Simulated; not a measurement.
# The substitutional impurity O_N in GaN (P6_3mc) at charge −1, part 2 of 2

How does the lattice of GaN (P6_3mc) respond to O_N at charge −1, and which states lie at the filling edge? The model is a cell of 72 host atoms with 1 N taken out and 1 O put in.

Plane-wave PAW DFT, r2SCAN; relaxation and single points of a defect supercell at fixed charge in a uniform background.

So far: The starting structure; Relaxation, r2SCAN.

### 2. Relaxation, r2SCAN (continued)

Level of this step: plane-wave PAW DFT, r2SCAN; relaxation of all atoms of a defect supercell at fixed charge in a uniform background; PAW set soft_1.

Relaxation path:

| step | energy less that of the first step (eV) | largest force component (eV/Å) |
| --- | --- | --- |
| 1 | 0.0000 | 1.5581 |
| 2 | -1.2818 | 0.8764 |
| 3 | -1.7362 | 0.0385 |
| 4 | -1.7362 | 0.0388 |
| 5 | -1.7366 | 0.0445 |
| 6 | -1.7372 | 0.0114 |
| 7 | -1.7372 | 0.0113 |

The atoms that moved most (Å, from the sites as typed, ahead of the random displacement, the mean shift of all atoms taken out):

| atom | dx | dy | dz | length |
| --- | --- | --- | --- | --- |
| Ga33 | 0.001 | -0.001 | -0.077 | 0.077 |
| Ga26 | 0.004 | -0.047 | 0.023 | 0.052 |
| Ga58 | 0.042 | 0.021 | 0.023 | 0.052 |
| Ga34 | -0.032 | 0.020 | 0.021 | 0.043 |
| O35 | 0.015 | -0.010 | -0.022 | 0.029 |
| Ga38 | -0.010 | 0.005 | -0.019 | 0.022 |
| Ga30 | -0.003 | -0.006 | -0.019 | 0.020 |
| N36 | -0.007 | 0.006 | -0.016 | 0.019 |

The largest force component ends at 0.0113 eV/Å, within the tolerance of 0.02 eV/Å. The energy fell by 1.74 eV, counted from the randomly displaced start.

Neighbours of O35 at the end:

| atom | distance (Å) |
| --- | --- |
| Ga26 | 1.996 |
| Ga58 | 1.997 |
| Ga33 | 2.008 |
| Ga34 | 2.012 |
| N60 | 3.169 |
| N28 | 3.171 |
| N27 | 3.171 |
| N59 | 3.173 |
| N3 | 3.186 |
| N36 | 3.188 |
| N67 | 3.188 |
| N11 | 3.193 |
| N43 | 3.196 |
| N32 | 3.200 |
| N64 | 3.205 |
| N40 | 3.223 |

### 3. Levels and charges at this geometry

The relaxed structure is kept and the sampling changed to a 2×2×2 shifted mesh. This run also reports how far each state near the gap is spread.

The sampling is now a 2×2×2 shifted mesh.

Input file qm1.point/input.yaml:

```yaml
crystal:
  checkpoint: "../qm1.relax.run"
  host: checkpoint
total_charge: -1
basis:
  ecutwfc: 500
  xc_grid: 2
hamiltonian:
  xc: r2scan
  pseudopotentials: { kind: paw, paw: { folder: soft_1 } }
kpoints:
  mp_grid: { grid: [2, 2, 2], shift: [0.5, 0.5, 0.5] }
scf:
  occupations: { method: fermi_dirac, width: 0.01 }
  max_iter: 100
output:
  forces: true
  eigenvalues: true
  charged_corrections:
    epsilon: [5.83, 5.83, 6.02]
    static_epsilon: [10.1, 10.1, 11.19]
    defect_position: [0.555556, 0.444444, 0.437947]
  eigenstates: { localisation: true }
  populations: true
  band_densities: [{ bands: [v1, v1] }, { bands: [c1, c1] }]
  write_density: true
  write_potential: true
  volumetric_format: npy
checkpoint:
  read: "../qm1.relax.run"
  write: "../qm1.point.run"
  compress: false
  write_wavefunctions: false
  write_every: 100000
```

Command:

```bash
> dft run input.yaml --threads 8 --pin off --max-ram 15073MiB --backend cpu --events-out ev --progress --plain --runs-dir out
```

Numbers of over 12 decimals in the logs are rounded to 6 here.

The program printed:

```text
[...]
crystal.checkpoint: the structure is that of <dir>, a `relax` run, at its step 7: its result, under r2scan at a charge of -1 e; 72 atoms read, 0 with a starting moment; crystal.structure_sha256 for this input is
[...]
Crystal: 72 atoms, lattice volume = 818.845 Å³
Basis set: ecut = 500 eV, 20899 PW (Γ), exchange–correlation on 144×144×160 points (8 copies of the dense FFT grid, shifted against one another)
Bands: 397, of which v1, the nominal top of the filled ones, is band 325 counted from 1 (324 counted from 0)
Symmetry: 1 space group operations
[...]
k-points: 4 of 8 (time reversal used)
[...]
SCF iter   8: F=-150518.781166 eV  HF=-150518.781166 eV  |F-HF|=1.43e-9  |Δ(HF+E_count)|=   1.08e-8  Δρ=1.35e-6  dr2=1.06e-8  dr2_τ=8.08e-10  ethr=1.54e-11  ⟨swp⟩=7.0  Hψ=8432  notcnv=0
SCF 1 converged in 8 iterations: F = -150518.781166 eV  dr2 = 1.06e-8
[...]
SCF converged after 8 iterations
Free energy (F): -150518.781166 eV
[...]
Internal energy: -150518.781166 eV  (E = F + TS)
E sigma→0 (E₀):  -150518.781166 eV
Fermi energy:    13.337459 eV
[...]
--- Forces (eV/Å), atoms counted from 1 ---
  atom   1  Ga    -0.02316482    -0.02475701     0.00162835
  atom   2  Ga    -0.00240055    -0.04408222     0.02238335
  atom   3  N      0.02396015     0.10755552    -0.03235323
  [... 7 atoms left out ...]
  atom  11  N      0.03335265    -0.00377366    -0.03416191
  [... 14 atoms left out ...]
  atom  26  Ga    -0.00480952    -0.12662890     0.02074082
  [... 5 atoms left out ...]
  atom  32  N      0.03094150     0.02638163    -0.04675976
  atom  33  Ga    -0.00946352     0.01093553    -0.10144446
  atom  34  Ga    -0.07796343     0.06081436     0.04633674
  atom  35  O     -0.05457012     0.03956534    -0.00297256
  [... 4 atoms left out ...]
  atom  40  N      0.06594843    -0.02655727    -0.10017115
  [... 2 atoms left out ...]
  atom  43  N      0.01953781    -0.06231762     0.03012759
  [... 14 atoms left out ...]
  atom  58  Ga     0.10227880     0.07853864     0.03250110
  [... 14 atoms left out ...]
  max |Σ_I F_I| component: 3.23e-3 eV/Å
[...]
F Makov-Payne    = n/a  (the rows are of the electrons' constant alone; dft place-levels tells what screens the charge)
[...]
--- Band table (eV) ---
[...]
[... further k-points left out ...]
--- Löwdin populations: 72 sites ---
  site symbol       q [e]
     0     Ga     12.1706
     1     Ga     12.1722
     2      N      5.8285
  [... 7 atoms left out ...]
    10      N      5.8282
  [... 14 atoms left out ...]
    25     Ga     12.1621
  [... 5 atoms left out ...]
    31      N      5.8286
    32     Ga     12.1596
    33     Ga     12.1687
    34      O      6.6878
  [... 4 atoms left out ...]
    39      N      5.8284
  [... 2 atoms left out ...]
    42      N      5.8281
  [... 14 atoms left out ...]
    57     Ga     12.1633
  [... 14 atoms left out ...]
  spilling = 0.001757 (of n_electrons = 650.000000)
--- Band densities, each state counted as filled ---
  window                                       electrons  max residual (eV)  cut levels
  bands: [v1, v1]                               2.000000             3.5e-9           0
  bands: [c1, c1]                               2.000000             9.7e-5           0
```

Run time: 1.9 min. Hardware: 8 threads of Arm Neoverse V1, shared host; peak memory 7.3 GiB; 15 min of CPU time.

Under r2SCAN at a 2×2×2 shifted mesh the largest force component on this structure is 0.13 eV/Å, so it isn't at rest in these settings.

From eigenstates.tsv, first k-point; energies on the run's zero. The participation number counts the atoms that a state is spread over, of 72; bands count from 0.

| spin | band | energy (eV) | occupation | participation | largest share on | share |
| --- | --- | --- | --- | --- | --- | --- |
| both | 319 | 8.842 | 2.00 | 41.1 | N31 | 0.04 |
| both | 320 | 8.857 | 2.00 | 45.8 | N64 | 0.04 |
| both | 321 | 8.900 | 2.00 | 40.6 | N44 | 0.04 |
| both | 322 | 9.107 | 2.00 | 45.4 | N51 | 0.03 |
| both | 323 | 9.155 | 2.00 | 44.9 | N23 | 0.03 |
| both | 324 | 13.067 | 2.00 | 46.4 | O35 | 0.07 |
| both | 325 | 13.735 | 0.00 | 46.8 | O35 | 0.07 |
| both | 326 | 14.065 | 0.00 | 60.3 | N59 | 0.03 |
| both | 327 | 14.187 | 0.00 | 54.8 | N39 | 0.04 |
| both | 328 | 14.374 | 0.00 | 69.0 | Ga49 | 0.02 |
| both | 329 | 14.408 | 0.00 | 65.6 | Ga18 | 0.02 |

Under r2SCAN at the first k-point of a 2×2×2 shifted mesh, the highest filled state is spread over 46 of 72 atoms, and the lowest empty one, 0.67 eV above it, is spread over 47 of 72 atoms.

Löwdin populations of the atoms near the centre, and their excess over far atoms of the same element, which can also hold differences between inequivalent host sites (the log counts sites from 0):

| atom | distance from the centre (Å) | electrons | excess |
| --- | --- | --- | --- |
| O35 | 0.04 | 6.688 | - |
| Ga34 | 1.98 | 12.169 | -0.004 |
| Ga26 | 2.00 | 12.162 | -0.011 |
| Ga58 | 2.00 | 12.163 | -0.009 |
| Ga33 | 2.03 | 12.160 | -0.013 |
| N11 | 3.17 | 5.828 | -0.001 |
| N43 | 3.18 | 5.828 | -0.001 |
| N3 | 3.18 | 5.828 | 0.000 |

Smooth density of the highest filled band in the ac plane at fractional y = 0.444, through the centre, with atoms of Ga and N and O within 0.45 Å of it.

Values in units of 1e-2 Å⁻³, 13 rows by 16 columns, each cell a mean:
```
 0.1  0.1  0.3  1.8  1.4  0.1  0.1  0.1  1.2  1.4  0.1  0.1  0.1  1.1  2.0  0.4
 0.1  0.1  0.1  0.7  0.4  0.1  0.1  0.1  0.4  0.5  0.1  0.1  0.1  0.3  0.8  0.2
 0.1  0.1  0.2  0.0  0.2  0.3  0.2  0.2  0.1  0.1  0.2  0.1  0.2  0.3  0.0  0.2
 0.0  0.0  0.1 -0.1  0.1  0.1  0.1  0.1  0.0  0.0  0.1  0.1  0.1  0.2 -0.2  0.1
 0.0  0.0  0.1  0.2  0.1  0.0  0.1  0.2  0.4  0.4  0.2  0.1  0.1  0.1  0.2  0.1
 0.3  0.4  0.2  0.1  0.1  0.4  1.0  1.1  0.7  0.6  1.0  1.0  0.5  0.1  0.1  0.1
 0.5  0.6  0.3  1.4  1.4  0.4  1.7  0.8  2.2  2.7  0.6  1.6  0.6  1.0  1.6  0.4
 0.4  0.4  0.4  2.1  2.6  0.2  0.9  0.4  4.7  5.5  0.3  0.8  0.3  2.0  2.5  0.6
 0.3  0.3  0.2  0.1  0.1  0.3  0.7  1.0  0.9  0.8  0.9  0.7  0.3  0.1  0.1  0.2
 0.1  0.1  0.2 -0.3  0.1  0.1  0.2  0.7  0.1 -0.3  0.8  0.2  0.1  0.1 -0.3  0.2
 0.1  0.1  0.1  0.2  0.1  0.0  0.1  0.1  0.2  0.2  0.1  0.1  0.1  0.1  0.2  0.1
 0.1  0.1  0.1  0.1  0.1  0.1  0.1  0.1  0.1  0.1  0.1  0.1  0.1  0.1  0.1  0.1
 0.2  0.2  0.1  0.2  0.1  0.2  0.3  0.1  0.1  0.1  0.1  0.3  0.2  0.1  0.2  0.1
```
Columns run along a (9.5 Å), rows up along c (10.4 Å). Atoms in or near the plane, at fractional coordinates: Ga at (0.22, 0.25), N at (0.22, 0.44), Ga at (0.22, 0.75), N at (0.22, 0.94), Ga at (0.56, 0.24), O at (0.56, 0.44), Ga at (0.56, 0.75), N at (0.56, 0.94), Ga at (0.89, 0.25), N at (0.89, 0.44), Ga at (0.89, 0.75), N at (0.89, 0.94).

Smooth density of the lowest empty band in the ac plane at fractional y = 0.444, through the centre, with atoms of Ga and N and O within 0.45 Å of it.

Ten even steps from '_' (-0.02 Å⁻³) to '@' (0.16 Å⁻³), each cell a mean:
```
__..............__......__..........__....__..........
__........::....__..................__....__..........
................__......__..........__....____........
............____..................__..........__......
......................................................
..........____......____....______............____....
..........____....____........__..............____....
______..........____......................__..........
________........______....................__........__
____________..____..........................__....____
____________..____....::::..........::......__....____
......................::::..........::::..............
..............::......::....++%%--....::......::......
..........::::::............##@@==............::::::..
............................::::......................
..____..........__..........................__........
________........__........::::::::::................__
______....______..__........____..............______..
______....____................__..............____....
____............____......................__..........
................______..................____..........
..................____................................
..........______..............................____....
..............____........__......__........__........
```
Columns run along a (9.5 Å), rows up along c (10.4 Å). Atoms in or near the plane, at fractional coordinates: Ga at (0.22, 0.25), N at (0.22, 0.44), Ga at (0.22, 0.75), N at (0.22, 0.94), Ga at (0.56, 0.24), O at (0.56, 0.44), Ga at (0.56, 0.75), N at (0.56, 0.94), Ga at (0.89, 0.25), N at (0.89, 0.44), Ga at (0.89, 0.75), N at (0.89, 0.94).

Electrostatic potential energy in the ac plane at fractional y = 0.444, through the centre, with atoms of Ga and N and O within 0.45 Å of it. With pseudopotentials it is smooth inside the atoms' cores, unlike the true potential.

Ten even steps from '_' (-29 eV) to '@' (41 eV), each cell a mean:
```
======++--____::========++==____..========++==____..==
++++++++--____..==++++++++--______==++++++++--______==
++++++++++::::--++++++++++++::..--++++++++++++::::--++
++++++++++======++++++++++++======++++++++++++======++
++++++++==**##++==++++++++==**##++==++++++++==**##++==
++++++==++@@@@%%==++++++==++@@@@%%==++++++==++@@@@%%==
++++++==++%%@@##==++++++==++%%@@##==++++++==++%%@@##==
++++++++====++====++++++++====++====++++++++====++====
++++++++++++++++++++++++++++++++++++++++++++++++++++++
++++++++++++++++++++++++++++++++++++++++++++++++++++++
++==++++++++++++++++==++++++++++++++++==++++++++++++++
======++++++==++++======++++++==++++======++++++==++++
======++==____..========++==..__..==++====++==____..==
++++++++--______==++++++++--______==++++++++--______==
++++++++++::..--++++++++++++::..--++++++++++++::..--++
++++++++++======++++++++++++======++++++++++++======++
++++++++==**##++==++++++++==++**====++++++++==**##++==
++++++==++@@@@%%==++++++==++@@@@%%==++++++==++@@@@%%==
++++++==++%%@@##==++++++==++@@@@%%==++++++==++%%@@##==
++++++++====++====++++++++==++++====++++++++====++====
++++++++++++++++++++++++++++====++++++++++++++++++++++
++++++++++++++++++++++++++++++++++++++++++++++++++++++
++==++++++++**++++++==++++++++++++++++==++++++++**++++
======++++++==++++======++++++==++++======++++++==++++
```
Columns run along a (9.5 Å; values clipped at the 3rd and 97th percentile), rows up along c (10.4 Å). Atoms in or near the plane, at fractional coordinates: Ga at (0.22, 0.25), N at (0.22, 0.44), Ga at (0.22, 0.75), N at (0.22, 0.94), Ga at (0.56, 0.24), O at (0.56, 0.44), Ga at (0.56, 0.75), N at (0.56, 0.94), Ga at (0.89, 0.25), N at (0.89, 0.44), Ga at (0.89, 0.75), N at (0.89, 0.94).

From the caveats of place-levels on the r2SCAN run of this state at a 2×2×2 shifted mesh, each cut to its opening words:

- charge −1: it parts from the run at its places by a charge that spreads by about 2.5 Å along one vector (1.4 Å or more is wide), by its potential at epsilon [5.83, 5.83, [...]
- charge −1: a band-filling correction moves a carrier to the host's band edge, which changes its energy by -1.811 eV
- charge −1: its alignment with the host at atomic sites is doubtful: the mean over the far sites moves by -0.0657 eV from their farther parts to their nearer, more than [...]

### 4. Outcome

| Property | Result |
| --- | --- |
| charge | −1 |
| total moment | none, the run has no spin polarisation |
| energy gained in the first finished relaxation of this state as set up | 1.74 eV, from the randomly displaced start |
| largest displacement from the ideal sites | 0.08 Å |
| neighbours of O35 | Ga 2.00, Ga 2.00, Ga 2.01, Ga 2.01, N 3.17, N 3.17, N 3.17, N 3.17, N 3.19, N 3.19, N 3.19, N 3.19, N 3.20, N 3.20 Å |
| move of O35 off its site | 0.03 Å |
| highest filled state at the first k-point | spread over 46 of 72 atoms |
| lowest empty state at the first k-point | 0.67 eV above it, spread over 47 of 72 atoms |

What this shows: At charge −1 the cell relaxes by 1.74 eV from its start (a figure that depends in part on that start) in its first finished relaxation; after the last one (r2SCAN) atoms stand up to 0.08 Å from the ideal sites; at the first k-point the highest filled state is spread over 46 of 72 atoms and the lowest empty one lies 0.67 eV above it. place-levels (r2SCAN) holds charge −1 at 0 μB (lowest) and 2 μB (0.80 eV over the lowest), and puts (0/−1) at 2.38 eV (with band filling) (no change of the lowest state) above the valence top, with a gap of 2.35 eV. The energy fell by 1.737 eV from the randomly displaced start; against the sites as typed, Ga33 ends farthest off, by 0.08 Å, once the mean shift is taken out. Against a neutral run at the same places, place-levels reads the difference in charge as wide (2.51 Å where it is widest against the cell, wide from 1.43 Å); the carrier so read can be that of either run. Under r2SCAN at a 2×2×2 shifted mesh, the place-levels run that reads this state adds a band-filling term of -1.81 eV, which it does where it finds carriers beyond a band edge of the host. Keep in mind: r2SCAN makes the gap too small and tends to spread out bound carriers; force components of up to 0.13 eV/Å remain in a run at the final settings.

[Logs are printed without paths, hosts, clocks, repeated set-up lines and the standing remarks that a program may print on its own settings, such as how far it seeks lower states.]

[Hosts, paths, dates, database ids (printed as entryN), source tags and the programs' standing remarks are cut or masked in the printed files.]

[A defect's name tells the site on which it was built; relaxed atoms can leave that site.]

[For some hosts the program warned that the k-mesh of the response run may be too coarse for force constants and the static dielectric constant; such warnings are not shown here.]
